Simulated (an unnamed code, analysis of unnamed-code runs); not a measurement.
**V_O (site 2) (+1) in a 256-atom cell of Li3VO4 (Pmn2_1)**

Wanted: the geometry of V_O (site 2) at charge +1 in Li3VO4 (Pmn2_1), and the states that it brings. We take a cell of 256 host atoms with 1 O taken out.

Program: the unnamed code. Level of theory: plane-wave PAW DFT, LDA; relaxation and single points of a defect supercell at fixed charge in a uniform background. Results are calculated unless marked as measured.

## Step 1: Starting point

The cell holds 255 atoms: 96 Li, 32 V and 127 O. Cell: a = 14.362 Å, b = 15.682 Å, c = 16.332 Å, α = 53.3°, β = 61.0°, γ = 65.7°. It derives from Li3VO4 (space group Pmn2_1). Nearest the centre at fractional (0.311, 0.494, 0.756): V110 at 1.70 Å, Li36 at 1.92 Å, Li38 at 1.92 Å, Li105 at 1.94 Å, O62 at 2.76 Å, O119 at 2.81 Å, O120 at 2.81 Å, Li41 at 2.89 Å. The cell carries charge +1.

The host's dielectric constants go in as inputs: (3.32, 3.19, 3.41) for the electrons alone, (6.21, 5.90, 7.18) with the ions, computed on the host (DFPT, PBEsol, on the LDA cell), and a cell off the functional's own equilibrium shifts the ionic part.

The cell's shortest repeat is 14.4 Å.

The total moment is held at 1 μB.

## Step 2: Geometry, LDA

Each atom starts 0.08 Å or so off its site in a random direction: a symmetric start keeps its symmetry, and would miss off-centre moves and Jahn–Teller distortions. Forces are taken at the zone centre alone. The cell holds 1 electron fewer than the neutral one, with a uniform background that keeps it neutral on the whole. The electron count is odd, so at least one spin is unpaired; this run locks the moment at 1 μB.

qp1_M1.relax_smeared/input.yaml reads:

```yaml
crystal:
  lattice:
    - [0.0, 5.32810379, 4.8145771]
    - [6.18849757, 0.0, 4.8145771]
    - [6.18849757, 5.32810379, 0.0]
  atoms:
    - { symbol: Li, position: [0.21530853, 0.79555643, 0.45186853] }
    - { symbol: Li, position: [0.71530853, 0.29555643, 0.95186853] }
    - { symbol: Li, position: [0.29555643, 0.21530853, 0.03726652] }
    - { symbol: Li, position: [0.79555643, 0.71530853, 0.53726652] }
    - { symbol: Li, position: [0.04813147, 0.46273348, 0.28469147] }
    - { symbol: Li, position: [0.54813147, 0.96273348, 0.78469147] }
    - { symbol: Li, position: [0.46273348, 0.54813147, 0.20444357] }
    - { symbol: Li, position: [0.96273348, 0.04813147, 0.70444357] }
    - { symbol: Li, position: [0.34032429, 0.670966, 0.829034] }
    - { symbol: Li, position: [0.84032429, 0.170966, 0.329034] }
    - { symbol: Li, position: [0.170966, 0.34032429, 0.65967571] }
    - { symbol: Li, position: [0.670966, 0.84032429, 0.15967571] }
    - { symbol: V, position: [0.08521509, 0.91628243, 0.08371757] }
    - { symbol: V, position: [0.58521509, 0.41628243, 0.58371757] }
    - { symbol: V, position: [0.41628243, 0.08521509, 0.41478491] }
    - { symbol: V, position: [0.91628243, 0.58521509, 0.91478491] }
    - { symbol: O, position: [0.10247484, 0.0087914, 0.21827506] }
    - { symbol: O, position: [0.60247484, 0.5087914, 0.71827506] }
    - { symbol: O, position: [0.40996991, 0.23874972, 0.76125028] }
    - { symbol: O, position: [0.90996991, 0.73874972, 0.26125028] }
    - { symbol: O, position: [0.32954129, 0.78172494, 0.9912086] }
    - { symbol: O, position: [0.82954129, 0.28172494, 0.4912086] }
    - { symbol: O, position: [0.0087914, 0.60247484, 0.67045871] }
    - { symbol: O, position: [0.5087914, 0.10247484, 0.17045871] }
    - { symbol: O, position: [0.28172494, 0.32954129, 0.39752516] }
    - { symbol: O, position: [0.78172494, 0.82954129, 0.89752516] }
    - { symbol: O, position: [0.12265741, 0.48736876, 0.01263124] }
    - { symbol: O, position: [0.62265741, 0.98736876, 0.51263124] }
    - { symbol: O, position: [0.48736876, 0.62265741, 0.37734259] }
    - { symbol: O, position: [0.98736876, 0.12265741, 0.87734259] }
    - { symbol: O, position: [0.23874972, 0.90996991, 0.59003009] }
    - { symbol: O, position: [0.73874972, 0.40996991, 0.09003009] }
  supercell: [2, 2, 2]
  defects: [{ vacancy: 59 }]
total_charge: 1
basis:
  ecutwfc: 420
  xc_grid: 2
hamiltonian:
  xc: lda
kpoints:
  mp_grid: { grid: [1, 1, 1] }
magnetization:
  spin_polarized: true
  initial_magnetization: 1
  spin_locking: { lock_magnetization: hard }
scf:
  occupations: { method: fermi_dirac, width: 0.01 }
  max_iter: 100
output:
  forces: true
  charged_corrections: { epsilon: [3.32, 3.19, 3.41], static_epsilon: [6.21, 5.9, 7.18] }
relax:
  f_tol: 0.01
  max_steps: 80
  random_displacement: { amplitude: 0.08, seed: 7 }
checkpoint:
  write: "../qp1_M1.relax_smeared.run"
  compress: false
  write_wavefunctions: true
  write_every: 100000
```

Run with:

```sh
$ dft run input.yaml --threads 12 --pin off --max-ram 56524MiB --backend cuda --events-out ev --progress --plain --runs-dir out
```

Numbers of over 12 decimals in the logs are rounded to 6 here.

The log of the run:

```text
[... repeated set-up lines and file paths are left out, and long positions are rounded to six places ...]
Engine: dft, aarch64-unknown-linux-gnu
Pseudopotentials: kind: paw
Pseudopotential: Li, paw, valence charge 3, recommended cutoff 420 eV (normal), Li.paw
Pseudopotential: V, paw, valence charge 13, recommended cutoff 420 eV (normal), V.paw
Pseudopotential: O, paw, valence charge 6, recommended cutoff 420 eV (normal), O.paw
Functional definition: SPW92
  exchange = slater_x
  correlation = pw_c
[...]
Crystal: 255 atoms, lattice volume = 2540.014 Å³
Basis set: ecut = 420 eV, 49591 PW (Γ), exchange–correlation on 192×216×240 points (8 copies of the dense FFT grid, shifted against one another)
Bands: 988, of which v1, the nominal top of the filled ones, is band 733 counted from 1 (732 counted from 0)
Symmetry: 1 space group operations
k-points: 1
Non-local potential: Li, projectors of the file, l = 0: 3, l = 1: 2, l = 2: 1
Non-local potential: V, projectors of the file, l = 0: 3, l = 1: 2, l = 2: 3, l = 3: 1
Non-local potential: O, projectors of the file, l = 0: 2, l = 1: 2, l = 2: 1
PAW form: soft (Blöchl's): semilocal exchange-correlation on the pseudo side does not see the compensation charge
PAW frozen core: V, regenerated for the run's functional, and the local potential with it (the file was generated under x = pbe(κ = 0.804, μ = 0.219515), c = pbe(β = 0.066725))
PAW frozen core: O, regenerated for the run's functional, and the local potential with it (the file was generated under x = pbe(κ = 0.804, μ = 0.219515), c = pbe(β = 0.066725))
PAW one-centre angular grid: Li, 110 points (default); XC on 64 Gauss nodes
PAW one-centre angular grid: V, 590 points (default); XC on 64 Gauss nodes
PAW one-centre angular grid: O, 110 points (default); XC on 64 Gauss nodes
Initial density: superposition of atomic densities (chi_scale 0.1, normalization cell, long waves kept (reshape's long-wave potential 0.30 eV rms))
Starting moments: Σ|m| = 1 μB on 255 of 255 sites
Initial wavefunctions: pseudopotential atomic-orbital guess
[...]
Functional: x = slater, c = lda
SCF iter   1: F=—  HF=-181747.253763 eV  |F-HF|=—  |Δ(HF+E_count)|=         —  Δρ=4.88e-2 (↑4.88e-2 ↓4.77e-2)  dr2=3.04e2  dr2_m=2.96e-1  M=1.000 μB ∫|m|=1.062 μB  β_m=0.30  ethr=3.10e-3  ⟨swp⟩=5.0  Hψ=6342  notcnv=0  defer=188
preconditioner: auto → Resta (q_TF=auto, 2.489 Å⁻¹)  ε∞=5.1  [insulator: Δε(μ)=0.082 eV  Ē_g=11.590 eV  σ=0.010 eV  W_gap=0.97  n_scr=670 (ndim 8)  ℏωp=23.5 eV  f_vac=0.000  D(μ)=3.18/eV (n_scr^D=0)  ε∞_Penn≈5.1]
spin=Collinear: Resta preconditioning applied to the charge; magnetization (m = ρ↑ − ρ↓) channel mixes plain (no charge-response kernel on spin).
SCF iter   2: F=—  HF=-181712.482480 eV  |F-HF|=—  |Δ(HF+E_count)|=    3.48e1  Δρ=2.66e-2 (↑2.57e-2 ↓2.66e-2)  dr2=7.08e1  dr2_m=1.16e-1  M=1.000 μB ∫|m|=1.065 μB  β_m=0.30  ethr=3.10e-3  ⟨swp⟩=3.0  Hψ=3768  notcnv=0  defer=496
[...]
SCF iter  16: F=-181697.996635 eV  HF=-181697.996637 eV  |F-HF|=1.25e-6  |Δ(HF+E_count)|=   2.50e-7  Δρ=3.70e-6 (↑3.70e-6 ↓3.36e-6)  dr2=1.51e-6  dr2_m=6.74e-9  M=1.000 μB ∫|m|=1.164 μB  ethr=1.71e-10  ⟨swp⟩=3.0  Hψ=4060  notcnv=0
SCF 1 converged in 16 iterations: F = -181697.996635 eV  dr2 = 1.51e-6
  greatest PAW one-centre occupation: 1.000 electrons in one spin orbital (limit 2), on the Li atom at site 226 (counted from 0), in its partial waves of l = 0
relax step   1: F+E_penalty+E_count = -181697.99663538 eV  Δ(F+E_penalty+E_count) = +0.000e0 eV  max|allowed force component| = 7.226e0 eV/Å  Δτ_max = 0.0000 Å  (16 SCF iters, dr2 threshold 2.50e-6 eV, accepted)
[...]
Starting moments: Σ|m| = 1 μB on 255 of 255 sites; this step starts from the density that it was given
[...]
iter 1 solved again at ethr=1.32e-4 eV; its pass at ethr=3.10e-3 eV (dr2=1.93e0 eV) is discarded
SCF iter   1: F=—  HF=-181707.822046 eV  |F-HF|=—  |Δ(HF+E_count)|=         —  Δρ=5.31e-3 (↑5.31e-3 ↓4.92e-3)  dr2=1.94e0  dr2_m=3.29e-2  M=1.000 μB ∫|m|=1.134 μB  β_m=0.30  ethr=1.32e-4  ⟨swp⟩=1.0  Hψ=8291  notcnv=0  defer=194
[...]
SCF 2 converged in 9 iterations: F = -181707.397109 eV  dr2 = 6.26e-5
[...]
SCF 3 converged in 9 iterations: F = -181711.138913 eV  dr2 = 3.14e-5
[...]
SCF 4 converged in 9 iterations: F = -181711.434895 eV  dr2 = 3.58e-6
[...]
SCF 5 converged in 8 iterations: F = -181711.491113 eV  dr2 = 1.95e-6
[...]
SCF 6 converged in 9 iterations: F = -181711.492518 eV  dr2 = 2.74e-8
[...]
SCF 7 converged in 8 iterations: F = -181711.492792 eV  dr2 = 2.43e-8
[...]
SCF converged after 8 iterations
[...]
- { symbol: Li, position: [0.731656, 0.774248, 0.101538] }
    - { symbol: Li, position: [0.981797, 0.523996, 0.352514] }
    - { symbol: Li, position: [0.668313, 0.832793, 0.417432] }
    - { symbol: Li, position: [0.920350, 0.585367, 0.164517] }
    - { symbol: Li, position: [0.586898, 0.670787, 0.327850] }
    - { symbol: Li, position: [0.835426, 0.919601, 0.080353] }
    - { symbol: V, position: [0.542417, 0.958558, 0.041564] }
    - { symbol: V, position: [0.792783, 0.707652, 0.291658] }
    - { symbol: V, position: [0.708583, 0.542472, 0.207126] }
    - { symbol: V, position: [0.958026, 0.792270, 0.457964] }
    - { symbol: O, position: [0.551988, 0.504359, 0.109442] }
    - { symbol: O, position: [0.799331, 0.752679, 0.361182] }
    - { symbol: O, position: [0.705287, 0.618625, 0.379601] }
    - { symbol: O, position: [0.954172, 0.868352, 0.132020] }
    - { symbol: O, position: [0.662978, 0.889042, 0.497542] }
    - { symbol: O, position: [0.915129, 0.640725, 0.245609] }
    - { symbol: O, position: [0.503873, 0.801457, 0.334995] }
    - { symbol: O, position: [0.755002, 0.550648, 0.085211] }
    - { symbol: O, position: [0.641405, 0.664875, 0.197958] }
    - { symbol: O, position: [0.890237, 0.914121, 0.449726] }
    - { symbol: O, position: [0.561608, 0.744023, 0.005854] }
    - { symbol: O, position: [0.810253, 0.991878, 0.258351] }
    - { symbol: O, position: [0.743531, 0.810861, 0.188851] }
    - { symbol: O, position: [0.994494, 0.561027, 0.439100] }
    - { symbol: O, position: [0.618074, 0.952229, 0.297998] }
    - { symbol: O, position: [0.869876, 0.704800, 0.044909] }
    - { symbol: Li, position: [0.608071, 0.897714, 0.726240] }
    - { symbol: Li, position: [0.857214, 0.647761, 0.976378] }
    - { symbol: Li, position: [0.654800, 0.606360, 0.515359] }
    - { symbol: Li, position: [0.897482, 0.858746, 0.768574] }
    - { symbol: Li, position: [0.526276, 0.734849, 0.643878] }
    - { symbol: Li, position: [0.774359, 0.981147, 0.892595] }
    - { symbol: Li, position: [0.732260, 0.774072, 0.602830] }
    - { symbol: Li, position: [0.979127, 0.523003, 0.854681] }
    - { symbol: Li, position: [0.670262, 0.835831, 0.914300] }
    - { symbol: Li, position: [0.921091, 0.585307, 0.664926] }
    - { symbol: Li, position: [0.586488, 0.669925, 0.830833] }
    - { symbol: Li, position: [0.834913, 0.921017, 0.580066] }
    - { symbol: V, position: [0.541875, 0.958557, 0.542573] }
    - { symbol: V, position: [0.793499, 0.708014, 0.792190] }
    - { symbol: V, position: [0.709583, 0.542293, 0.707938] }
    - { symbol: V, position: [0.958115, 0.792916, 0.957421] }
    - { symbol: O, position: [0.553609, 0.504382, 0.608587] }
    - { symbol: O, position: [0.801756, 0.754609, 0.859269] }
    - { symbol: O, position: [0.706197, 0.619037, 0.880976] }
    - { symbol: O, position: [0.954409, 0.870850, 0.630416] }
    - { symbol: O, position: [0.664557, 0.891387, 0.995408] }
    - { symbol: O, position: [0.916264, 0.640659, 0.746056] }
    - { symbol: O, position: [0.504642, 0.801261, 0.835091] }
    - { symbol: O, position: [0.755959, 0.550611, 0.585873] }
    - { symbol: O, position: [0.642212, 0.664352, 0.699627] }
    - { symbol: O, position: [0.890658, 0.914715, 0.949201] }
    - { symbol: O, position: [0.555498, 0.736615, 0.513608] }
    - { symbol: O, position: [0.811023, 0.994583, 0.756312] }
    - { symbol: O, position: [0.744387, 0.811134, 0.689213] }
    - { symbol: O, position: [0.993792, 0.560952, 0.938685] }
    - { symbol: O, position: [0.619291, 0.955570, 0.795039] }
    - { symbol: O, position: [0.869702, 0.704266, 0.545969] }
```

The job ended after 21 s (1 × NVIDIA GB200 with 12 threads of Arm Neoverse V2, shared host; peak memory 4.3 GiB).

Step by step:

```tsv
step	energy less that of the first step (eV)	largest force component (eV/Å)
1	0.0000	7.2265
2	-9.4005	3.1245
3	-13.1423	0.5074
4	-13.4383	0.1976
5	-13.4945	0.0423
6	-13.4959	0.0194
7	-13.4962	0.0049
```

The atoms that moved most (Å, from the sites as typed, ahead of the random displacement, the mean shift of all atoms taken out):

```tsv
atom	dx	dy	dz	length
Li105	0.000	0.063	0.595	0.598
Li36	-0.268	0.185	-0.086	0.337
Li38	0.268	0.186	-0.085	0.337
V110	0.000	-0.169	-0.003	0.169
O250	0.000	0.011	-0.126	0.127
Li226	-0.059	0.036	0.053	0.087
Li228	0.059	0.036	0.053	0.087
Li41	0.000	0.036	-0.060	0.070
```

The largest force component ends at 0.0049 eV/Å, within the tolerance of 0.01 eV/Å. The energy fell by 13.50 eV, counted from the randomly displaced start.

The atoms nearest to the centre after the run:

```tsv
atom	distance (Å)
V110	1.861
Li36	2.255
Li38	2.259
Li105	2.541
O62	2.706
O119	2.833
O120	2.837
Li41	2.949
```

## Step 3: Single point

This run also reports how far each state near the gap is spread, and the spin density at the nuclei.

qp1_M1.point/input.yaml reads:

```yaml
crystal:
  checkpoint: "../qp1_M1.relax_smeared.run"
  host: checkpoint
total_charge: 1
basis:
  ecutwfc: 420
  xc_grid: 2
hamiltonian:
  xc: lda
kpoints:
  mp_grid: { grid: [1, 1, 1] }
magnetization:
  spin_polarized: true
  initial_magnetization: 1
  spin_locking: { lock_magnetization: hard }
scf:
  occupations: { method: fermi_dirac, width: 0.01 }
  max_iter: 100
output:
  forces: true
  eigenvalues: true
  charged_corrections:
    epsilon: [3.32, 3.19, 3.41]
    static_epsilon: [6.21, 5.9, 7.18]
    defect_position: [0.311329, 0.493684, 0.756316]
  eigenstates: { localisation: true }
  populations: true
  efg: {}
  band_densities: [{ bands: [v1, v1] }, { bands: [c1, c1] }]
  write_density: true
  write_potential: true
  volumetric_format: npy
checkpoint:
  write: "../qp1_M1.point.run"
  compress: false
  write_wavefunctions: false
  write_every: 100000
```

The log of the run:

```text
crystal.checkpoint: the structure is that of <dir>, a `relax` run, at its step 7: its result, under lda at a charge of 1 e; 255 atoms read, 1 with a starting moment; this run starts in the magnetic or [...]
[...]
Crystal: 255 atoms, lattice volume = 2540.014 Å³
Basis set: ecut = 420 eV, 49591 PW (Γ), exchange–correlation on 192×216×240 points (8 copies of the dense FFT grid, shifted against one another)
[...]
SCF iter   2: F=—  HF=-181724.546970 eV  |F-HF|=—  |Δ(HF+E_count)|=    3.30e1  Δρ=2.50e-2 (↑2.50e-2 ↓2.47e-2)  dr2=6.32e1  dr2_m=1.40e-1  M=1.000 μB ∫|m|=1.149 μB  β_m=0.30  ethr=3.10e-3  ⟨swp⟩=3.0  H [...]
[...]
SCF iter   4: F=—  HF=-181712.814101 eV  |F-HF|=—  |Δ(HF+E_count)|=    3.29e0  Δρ=8.06e-3 (↑7.99e-3 ↓8.06e-3)  dr2=7.70e0  dr2_m=1.55e-2  M=1.000 μB ∫|m|=1.197 μB  β_m=0.53  ethr=1.63e-3  ⟨swp⟩=2.5  H [...]
SCF iter   5: F=—  HF=-181711.528111 eV  |F-HF|=—  |Δ(HF+E_count)|=    1.29e0  Δρ=2.50e-3 (↑2.50e-3 ↓2.25e-3)  dr2=7.40e-1  dr2_m=4.38e-3  M=1.000 μB ∫|m|=1.219 μB  β_m=0.56  ethr=5.26e-4  ⟨swp⟩=3.5   [...]
[...]
SCF 1 converged in 16 iterations: F = -181711.492792 eV  dr2 = 7.26e-8
[...]
SCF converged after 16 iterations
[...]
spilling = 0.006257 (of n_electrons = 1465.000000)
--- Band densities, each state counted as filled ---
[...]
```

Wall time 19 s (1 × NVIDIA GB200 with 12 threads); peak memory 2.7 GiB; 2.5 min of CPU time.

From eigenstates.tsv, first k-point; energies on the run's zero. The participation number counts the atoms that a state is spread over, of 255; bands count from 0.

```tsv
spin	band	energy (eV)	occupation	participation	largest share on	share
down	726	3.172	1.00	60.4	O23	0.04
down	727	3.221	1.00	58.3	O86	0.03
down	728	3.231	1.00	102.1	O23	0.02
down	729	3.237	1.00	107.3	O59	0.02
down	730	3.247	1.00	79.2	O153	0.02
down	731	3.284	1.00	98.8	O219	0.02
down	732	6.074	0.00	2.3	V110	0.66
down	733	6.935	0.00	2.0	V110	0.69
down	734	7.003	0.00	2.1	V110	0.68
down	735	7.269	0.00	4.3	V79	0.46
down	736	7.292	0.00	2.9	V79	0.57
up	727	3.221	1.00	58.2	O86	0.03
up	728	3.230	1.00	101.8	O23	0.02
up	729	3.236	1.00	107.0	O59	0.02
up	730	3.247	1.00	79.2	O153	0.02
up	731	3.284	1.00	98.7	O219	0.02
up	732	5.024	1.00	2.1	V110	0.68
up	733	6.553	0.00	2.0	V110	0.69
up	734	6.622	0.00	2.0	V110	0.68
up	735	7.263	0.00	5.1	V79	0.41
up	736	7.289	0.00	2.9	V79	0.58
up	737	7.294	0.00	10.7	V79	0.20
```

Under LDA at the zone centre alone, the highest filled state is spin up, spread over 2 of 255 atoms, and the lowest empty one, 1.05 eV above it, is spin down, spread over 2 of 255 atoms.

The largest moments in the atoms' spheres: V110 0.43, O62 -0.03, O119 -0.02, O120 -0.02, O114 0.00, O52 0.00 μB.

Isotropic hyperfine couplings from the contact spin densities (Fermi contact term with core polarisation, no dipolar part), the largest:

```tsv
atom	isotope	distance from the centre (Å)	contact spin density (e/Å³)	A (MHz)
V110	51V	1.86	6.19	1079.8
O127	17O	3.07	0.106	-9.6
V79	51V	4.59	0.0342	6.0
O53	17O	3.08	0.0425	-3.8
O50	17O	3.08	0.0424	-3.8
O114	17O	3.10	0.0396	-3.6
O52	17O	3.10	0.0395	-3.6
Li38	7Li	2.26	0.00788	2.0
Li36	7Li	2.26	0.00787	2.0
O117	17O	3.14	0.0180	-1.6
```

From the caveats of place-levels on the LDA run of this state at the zone centre alone, each cut to its opening words:

- charge +1 (1 μB): its only k-point is the zone centre, where a defect's energies can be off by tenths of an eV or more
- charge +1 (1 μB): its displacements don't fall off away from the defect: farther atoms stand 0.016 Å off the host's places
- charge +1 (1 μB): it set out from the moments of a save, which an earlier run chose
- charge +1 (1 μB): flagged: stability check not made

## Step 4: Outcome

```
charge                                                                 : +1
total moment                                                           : 1.00 μB, locked in the input
energy gained in the first finished relaxation of this state as set up : 13.50 eV, from the randomly displaced start
largest displacement from the ideal sites                              : 0.60 Å
atoms nearest to the centre                                            : V 1.86, Li 2.26, Li 2.26, Li 2.54, O 2.71, O 2.83, O 2.84 Å
highest filled state at the first k-point                              : spin up, spread over 2 of 255 atoms
lowest empty state at the first k-point                                : 1.05 eV above it, spin down, spread over 2 of 255 atoms
largest contact hyperfine coupling                                     : 1080 MHz (51V, V110)
```

**Reading.** At charge +1 the cell relaxes by 13.50 eV from its start (a figure that depends in part on that start) in its first finished relaxation; after the last one (LDA) atoms stand up to 0.60 Å from the ideal sites; at the first k-point the highest filled state is spread over 2 of 255 atoms and the lowest empty one lies 1.05 eV above it. place-levels (LDA) holds charge +1 at 1 μB. The energy fell by 13.496 eV from the randomly displaced start; against the sites as typed, Li105 ends farthest off, by 0.60 Å, once the mean shift is taken out. Against a neutral run at the same places, place-levels reads the difference in charge as narrow (1.50 Å where it is widest against the cell, wide from 2.14 Å); the carrier so read can be that of either run. Keep in mind: LDA makes the gap too small and tends to spread out bound carriers.

[Logs are printed without paths, hosts, clocks, repeated set-up lines and the standing remarks that a program may print on its own settings, such as how far it seeks lower states.]

[Hosts, paths, dates, database ids (printed as entryN), source tags and the programs' standing remarks are cut or masked in the printed files.]

[A defect's name tells the site on which it was built; relaxed atoms can leave that site.]

[For some hosts the program warned that the k-mesh of the response run may be too coarse for force constants and the static dielectric constant; such warnings are not shown here.]
